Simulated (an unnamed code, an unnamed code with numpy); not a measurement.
# GaAs under uniaxial strain along [110], part 3 of 3

How do the gap, the valleys and the masses of GaAs change under stress along [110]? The cell was relaxed beforehand at this level; its volume lies 0.6 % over that of the starting entry.

unnamed code; DFT r2SCAN, spin-orbit coupling, plane waves, PAW; PAW set soft_1.

So far, gap on the ground-state mesh (eV): step 2 (tight relaxation) 0.866; step 10 (band edges, strain -1 %) 0.873; step 12 (band edges, strain +1 %) 0.791; step 14 (band edges, strain -1.5 %) 0.869; step 16 (band edges, strain +1.5 %) 0.753.

## Step 17: Cell, strain -2 %

The cell differs from the one that the last finished run ended in (c 4.066 → 3.926 Å, α 59.5 → 60.6°, β 59.5 → 60.6°; other edges change by under 0.2 %).

input.yaml

```yaml
crystal:
  lattice:
    - [-0.0289100721, 2.8047368056, 2.8559704476]
    - [2.8047368056, -0.0289100721, 2.8559704476]
    - [2.7758267335, 2.7758267335, 0.0]
  atoms:
    - { symbol: Ga, position: [0.0, 0.0, 0.0] }
    - { symbol: As, position: [0.75, 0.75, 0.75] }
kpoints:
  mp_grid: { grid: [6, 6, 6] }
hamiltonian:
  xc: r2scan
  pseudopotentials: { kind: paw_fr, paw: { folder: soft_1 } }
scf:
  occupations: { method: gaussian, width: 0.02 }
output:
  forces: true
  stress: true
  eigenvalues: true
magnetization:
  noncollinear: true
  spin_orbit: true
relax:
  adjacent_minimum: "off"
  f_tol: 0.001
  max_steps: 60
```

The run is started by

```
$ dft run input.yaml --threads 4 --pin off --max-ram 9216MiB --backend cpu --events-out ev --progress --plain --runs-dir out
```

Numbers of over 12 decimals in the logs are rounded to 6 here.

Output:

```text
[...]
Crystal: 2 atoms, lattice volume = 44.928 Å³
Basis set: ecut = 500 eV, 1155 PW (Γ), exchange–correlation on 120×120×120 points (64 copies of the dense FFT grid, shifted against one another)
Bands: 36, of which v1, the nominal top of the filled ones, is band 28 counted from 1 (27 counted from 0)
[...]
k-point 45: bands = [... 24 lower, 4.9136, 4.9136, 5.1784, 5.1784, 9.4990, 9.4990, 9.9308, 9.9308, ... 4 higher]
--- Relaxed structure (4 steps of the walk, 4 accepted, 0 SCFs on fresh bases) ---
  F+E_penalty+E_count = -8650.26826653 eV   max|allowed force component| = 7.389e-4 eV/Å
  atoms:
    - { symbol: Ga, position: [0.00134237, 0.00134237, -0.00134237] }
    - { symbol: As, position: [0.748658, 0.748658, 0.751342] }
[key lines of the parts left out:]
SCF converged after 2 iterations
Magnetization: |M| = 0.0000 μB,  M = (+0.0000, +0.0000, +0.0000) μB
Free energy (F): -8650.268267 eV
Fermi energy:    8.377661 eV
P = ⅓ Tr σ = 0.8662 GPa (8.662 kbar)
```

It took 97 s on 4 threads of Intel Xeon at 2.50GHz (Skylake/Cascade Lake), shared host; peak memory 0.82 GiB.

With a free strain of +0.04 % and +0.83 %, built into this cell, the stress on the free axes is gone.

## Step 18: Band edges, strain -2 %

input.yaml

```yaml
crystal:
  lattice:
    - [-0.0289100721, 2.8047368056, 2.8559704476]
    - [2.8047368056, -0.0289100721, 2.8559704476]
    - [2.7758267335, 2.7758267335, 0.0]
  atoms:
    - { symbol: Ga, position: [0.0013423669, 0.0013423669, -0.0013423669] }
    - { symbol: As, position: [0.7486576331, 0.7486576331, 0.7513423669] }
kpoints:
  mp_grid: { grid: [6, 6, 6] }
hamiltonian:
  xc: r2scan
  pseudopotentials: { kind: paw_fr, paw: { folder: soft_1 } }
scf:
  occupations: { method: gaussian, width: 0.01 }
  n_extra_bands: 16
output:
  eigenvalues: true
  eigenstates:
    kpoints:
      - [0.0, 0.0, 0.0]
      - [-3.6809e-05, 0.003571102, 0.003534292]
      - [0.003571102, -3.6809e-05, 0.003534292]
      - [0.003636335, 0.003636335, 0.0]
      - [0.002499122, 0.002499122, 0.004998244]
      - [-0.002551179, 0.002551179, 0.0]
      - [0.002545249, 0.005096427, 0.002499122]
      - [-0.002597305, -4.6126e-05, 0.002499122]
      [... 204 more points cut here ...]
magnetization:
  noncollinear: true
  spin_orbit: true
checkpoint:
  read: start.run
  write: ck
  compress: false
  write_wavefunctions: false
  write_every: 100000
```

Output:

```text
[...]
Crystal: 2 atoms, lattice volume = 44.928 Å³
Basis set: ecut = 500 eV, 1155 PW (Γ), exchange–correlation on 120×120×120 points (64 copies of the dense FFT grid, shifted against one another)
Bands: 44, of which v1, the nominal top of the filled ones, is band 28 counted from 1 (27 counted from 0)
Symmetry: 4 space group operations + 4 with time reversal
[...]
k-point 0: bands = [... 24 lower, 7.8006, 7.8006, 7.9467, 7.9467, 8.8086, 8.8086, 11.6363, 11.6363, ... 12 higher]
  k-point 1: bands = [... 24 lower, 7.2162, 7.2238, 7.4255, 7.4290, 9.7361, 9.7378, 12.2504, 12.2554, ... 12 higher]
  k-point 2: bands = [... 24 lower, 6.6330, 6.6358, 6.8452, 6.8483, 9.2738, 9.2755, 12.7247, 12.7248, ... 12 higher]
  k-point 45: bands = [... 24 lower, 4.9136, 4.9136, 5.1784, 5.1784, 9.4990, 9.4990, 9.9308, 9.9308, ... 12 higher]
[key lines of the parts left out:]
SCF converged after 3 iterations
Magnetization: |M| = 0.0000 μB,  M = (+0.0000, +0.0000, +0.0000) μB
Free energy (F): -8650.268267 eV
Fermi energy:    8.377659 eV
```

It took 66 s on 4 threads; peak memory 0.93 GiB; 3.7 min of CPU time.

Principal masses from central differences at 0.008 and 0.03 1/Å; none where several bands meet, where no mass tensor could be fitted or where the gap at the point is too small for a parabola; none for the valence maximum, since another band lies close below it and the curvature changes within a few kT or between the two step lengths. Band extrema:

| band | point | k1 | k2 | k3 | valleys in the zone | degeneracy | E - E_VBM (eV) | direct gap there (eV) | m1 (m_e) | m2 (m_e) | m3 (m_e) | DOS mass of one valley (m_e) | conductivity mass (m_e) | non-parabolicity (1/eV) |
| --- | --- | --- | --- | --- | --- | --- | --- | --- | --- | --- | --- | --- | --- | --- |
| conduction | Γ | 0 | 0 | 0 | 1 | 2 | 0.8619 | 0.8619 | 0.0512 | 0.0548 | 0.0562 | 0.054 | 0.054 | 1.1 |
| conduction | L | 0 | 0.5 | 0 | 2 | 2 | 1.295 | 2.474 | 0.105 | 0.117 | 1.72 | 0.277 | 0.161 | 0.38 |
| conduction | L | 0 | 0 | 0.5 | 2 | 2 | 1.097 | 2.422 | 0.107 | 0.111 | 1.67 | 0.271 | 0.158 | 0.4 |
| valence | Γ | 0 | 0 | 0 | 1 | 2 | 0 | 0.8619 | - | - | - | - | - | - |

The gap is 0.862 eV, -4 meV against the first member of the series.

## Step 19: Cell, strain +2 %

The cell differs from the one that the last finished run ended in (c 3.926 → 4.086 Å, α 60.6 → 59.4°, β 60.6 → 59.4°; other edges change by under 0.2 %).

input.yaml, the sections that differ from step 18:

```yaml
crystal:
  lattice:
    - [0.0289100721, 2.8602157118, 2.8089820698]
    - [2.8602157118, 0.0289100721, 2.8089820698]
    - [2.8891257839, 2.8891257839, 0.0]
  atoms:
    - { symbol: Ga, position: [0.0, 0.0, 0.0] }
    - { symbol: As, position: [0.75, 0.75, 0.75] }
scf:
  occupations: { method: gaussian, width: 0.02 }
output:
  forces: true
  stress: true
  eigenvalues: true
relax:
  adjacent_minimum: "off"
  f_tol: 0.001
  max_steps: 60
# kpoints, hamiltonian, magnetization: as in step 18
# checkpoint: removed
```

Output:

```text
[...]
Crystal: 2 atoms, lattice volume = 45.955 Å³
Basis set: ecut = 500 eV, 1187 PW (Γ), exchange–correlation on 120×120×120 points (64 copies of the dense FFT grid, shifted against one another)
Bands: 36, of which v1, the nominal top of the filled ones, is band 28 counted from 1 (27 counted from 0)
[...]
k-point 45: bands = [... 24 lower, 4.5410, 4.5410, 4.7824, 4.7824, 9.0620, 9.0620, 9.4147, 9.4147, ... 4 higher]
--- Relaxed structure (4 steps of the walk, 4 accepted, 0 SCFs on fresh bases) ---
  F+E_penalty+E_count = -8650.26886641 eV   max|allowed force component| = 6.596e-4 eV/Å
  atoms:
    - { symbol: Ga, position: [-0.00126899, -0.00126899, 0.00126899] }
    - { symbol: As, position: [0.751269, 0.751269, 0.748731] }
[key lines of the parts left out:]
SCF converged after 2 iterations
Magnetization: |M| = 0.0000 μB,  M = (+0.0000, +0.0000, +0.0000) μB
Free energy (F): -8650.268866 eV
Fermi energy:    7.972300 eV
P = ⅓ Tr σ = -0.7785 GPa (-7.785 kbar)
```

The job ended after 100 s (4 threads; peak memory 0.81 GiB; 4.9 min of CPU time).

With a free strain of -0.04 % and -0.83 %, built into this cell, the stress on the free axes is gone.

## Step 20: Band edges, strain +2 %

input.yaml

```yaml
crystal:
  lattice:
    - [0.0289100721, 2.8602157118, 2.8089820698]
    - [2.8602157118, 0.0289100721, 2.8089820698]
    - [2.8891257839, 2.8891257839, 0.0]
  atoms:
    - { symbol: Ga, position: [-0.0012689937, -0.0012689937, 0.0012689937] }
    - { symbol: As, position: [0.7512689937, 0.7512689937, 0.7487310063] }
kpoints:
  mp_grid: { grid: [6, 6, 6] }
hamiltonian:
  xc: r2scan
  pseudopotentials: { kind: paw_fr, paw: { folder: soft_1 } }
scf:
  occupations: { method: gaussian, width: 0.01 }
  n_extra_bands: 16
output:
  eigenvalues: true
  eigenstates:
    kpoints:
      - [0.0, 0.0, 0.0]
      - [3.6809e-05, 0.00364174, 0.003678549]
      - [0.00364174, 3.6809e-05, 0.003678549]
      - [0.003576507, 0.003576507, 0.0]
      - [0.002601127, 0.002601127, 0.005202254]
      - [-0.002549071, 0.002549071, 0.0]
      - [0.002555001, 0.005104071, 0.002601127]
      - [-0.002502944, 4.6126e-05, 0.002601127]
      [... 204 more points cut here ...]
magnetization:
  noncollinear: true
  spin_orbit: true
checkpoint:
  read: start.run
  write: ck
  compress: false
  write_wavefunctions: false
  write_every: 100000
```

Output:

```text
[...]
Crystal: 2 atoms, lattice volume = 45.955 Å³
Basis set: ecut = 500 eV, 1187 PW (Γ), exchange–correlation on 120×120×120 points (64 copies of the dense FFT grid, shifted against one another)
Bands: 44, of which v1, the nominal top of the filled ones, is band 28 counted from 1 (27 counted from 0)
Symmetry: 4 space group operations + 4 with time reversal
[...]
k-point 0: bands = [... 24 lower, 7.5270, 7.5270, 7.6145, 7.6145, 8.3301, 8.3301, 11.3524, 11.3524, ... 12 higher]
  k-point 1: bands = [... 24 lower, 7.0004, 7.0073, 7.2108, 7.2142, 9.4660, 9.4678, 11.9455, 11.9610, ... 12 higher]
  k-point 2: bands = [... 24 lower, 6.4555, 6.4575, 6.6690, 6.6720, 9.0899, 9.0916, 12.4782, 12.4783, ... 12 higher]
  k-point 45: bands = [... 24 lower, 4.5410, 4.5410, 4.7824, 4.7824, 9.0620, 9.0620, 9.4147, 9.4147, ... 12 higher]
[key lines of the parts left out:]
SCF converged after 3 iterations
Magnetization: |M| = 0.0000 μB,  M = (+0.0000, +0.0000, +0.0000) μB
Free energy (F): -8650.268866 eV
Fermi energy:    7.972299 eV
```

Elapsed: 69 s, on 4 threads; peak memory 0.96 GiB; 4.4 min of CPU time.

Principal masses from central differences at 0.008 and 0.03 1/Å; none where several bands meet, where no mass tensor could be fitted or where the gap at the point is too small for a parabola; none for the valence maximum, since another band lies close below it and the curvature changes within a few kT or between the two step lengths. Band extrema:

| band | point | k1 | k2 | k3 | valleys in the zone | degeneracy | E - E_VBM (eV) | direct gap there (eV) | m1 (m_e) | m2 (m_e) | m3 (m_e) | DOS mass of one valley (m_e) | conductivity mass (m_e) | non-parabolicity (1/eV) |
| --- | --- | --- | --- | --- | --- | --- | --- | --- | --- | --- | --- | --- | --- | --- |
| conduction | Γ | 0 | 0 | 0 | 1 | 2 | 0.7157 | 0.7157 | 0.0436 | 0.0457 | 0.048 | 0.0457 | 0.0457 | 1.3 |
| conduction | L | 0 | 0.5 | 0 | 2 | 2 | 1.053 | 2.281 | 0.103 | 0.112 | 1.66 | 0.268 | 0.156 | 0.42 |
| conduction | L | 0 | 0 | 0.5 | 2 | 2 | 1.265 | 2.422 | 0.108 | 0.111 | 1.73 | 0.275 | 0.159 | 0.4 |
| valence | Γ | 0 | 0 | 0 | 1 | 2 | 0 | 0.7157 | - | - | - | - | - | - |

The gap is 0.716 eV, -150 meV against the first member of the series.

## Step 21: The series

This step: DFT r2SCAN, spin-orbit coupling, plane waves, PAW; PAW set soft_1 (unnamed code with numpy post-processing).

Strain along 110 imposed, the two axes across it free; first free axis [1-10], second 001. Series, by row:

| imposed strain | strain of the first free axis | strain of the second free axis | pressure (GPa) | volume (Å³/atom) | gap (eV) | VBM | CBM | electron conductivity mass (m_e) | hole conductivity mass (m_e) | next valence level below the top (eV) | next conduction valley above the bottom (eV) |
| --- | --- | --- | --- | --- | --- | --- | --- | --- | --- | --- | --- |
| -0.02 | 4.10e-4 | 0.00829 | 0.87 | 22.46 | 0.8619 | Γ | Γ | 0.054 | - | 0.1461 | 0.2355 |
| -0.015 | 5.20e-4 | 0.00604 | 0.64 | 22.53 | 0.8694 | Γ | Γ | 0.0531 | - | 0.1044 | 0.27 |
| -0.01 | 3.40e-4 | 0.00402 | 0.42 | 22.6 | 0.8729 | Γ | Γ | 0.0522 | - | 0.0659 | 0.3068 |
| -0.005 | 1.70e-4 | 0.00201 | 0.21 | 22.66 | 0.8717 | Γ | Γ | 0.0512 | - | 0.031 | 0.3451 |
| 0 | 0 | 0 | 0 | 22.73 | 0.8659 | Γ | Γ | 0.0501 | 0.436 | - | 0.3847 |
| 0.005 | -1.70e-4 | -0.00201 | -0.2 | 22.79 | 0.8286 | Γ | Γ | 0.0491 | - | 0.0272 | 0.3725 |
| 0.01 | -3.40e-4 | -0.00402 | -0.4 | 22.85 | 0.791 | Γ | Γ | 0.0479 | - | 0.0506 | 0.3604 |
| 0.015 | -3.10e-4 | -0.00622 | -0.59 | 22.91 | 0.7531 | Γ | Γ | 0.0468 | - | 0.0707 | 0.3493 |
| 0.02 | -4.10e-4 | -0.00829 | -0.78 | 22.98 | 0.7157 | Γ | Γ | 0.0457 | - | 0.0875 | 0.3373 |

## Step 22: What came out

* strain -2 %: gap 0.862 eV, electron conductivity mass 0.054 mₑ
* strain -1.5 %: gap 0.869 eV, electron conductivity mass 0.0531 mₑ
* strain -1 %: gap 0.873 eV, electron conductivity mass 0.0522 mₑ
* strain -0.5 %: gap 0.872 eV, electron conductivity mass 0.0512 mₑ
* strain +0 %: gap 0.866 eV, electron conductivity mass 0.0501 mₑ
* strain +0.5 %: gap 0.829 eV, electron conductivity mass 0.0491 mₑ
* strain +1 %: gap 0.791 eV, electron conductivity mass 0.0479 mₑ
* strain +1.5 %: gap 0.753 eV, electron conductivity mass 0.0468 mₑ
* strain +2 %: gap 0.716 eV, electron conductivity mass 0.0457 mₑ

**Reading.** Under compression the gap changes by -2 meV for each per cent of compression (line through 5 points, worst residual 5 meV). Under tension the gap changes by -75 meV for each per cent of tension (line through 5 points, worst residual 0 meV). At small strain [1-10] responds with -0.03 times the imposed strain, and [001] with -0.40 times. The strain splits the valence top: the next level lies 66 meV below it at -1 % and 51 meV below it at +1 %. The structure type is kept, and no dislocations or phase changes relieve the strain. Valleys keep the names that they have in the unstrained crystal. Masses in the series are curvatures where the edge is a single band and thermal averages where it is degenerate or crowded, so they are not all alike in kind. Semilocal functionals usually give gaps that are too small, and light masses that are too light along with them. Principal masses come from a fit over all directions and scatter against single directions by up to about 15 % where the bands are not parabolic. The PAW files were made for PBE, whichever functional acts on the valence electrons.

[Launcher and loader lines and one remark on files are left out of these logs.]

[Logs are printed without paths, hosts, clocks, repeated set-up lines and the standing remarks that a program may print on its own settings, such as how far it seeks lower states.]

[Hosts, paths, dates, database ids (printed as entryN), source tags and the programs' standing remarks are cut or masked in the printed files.]
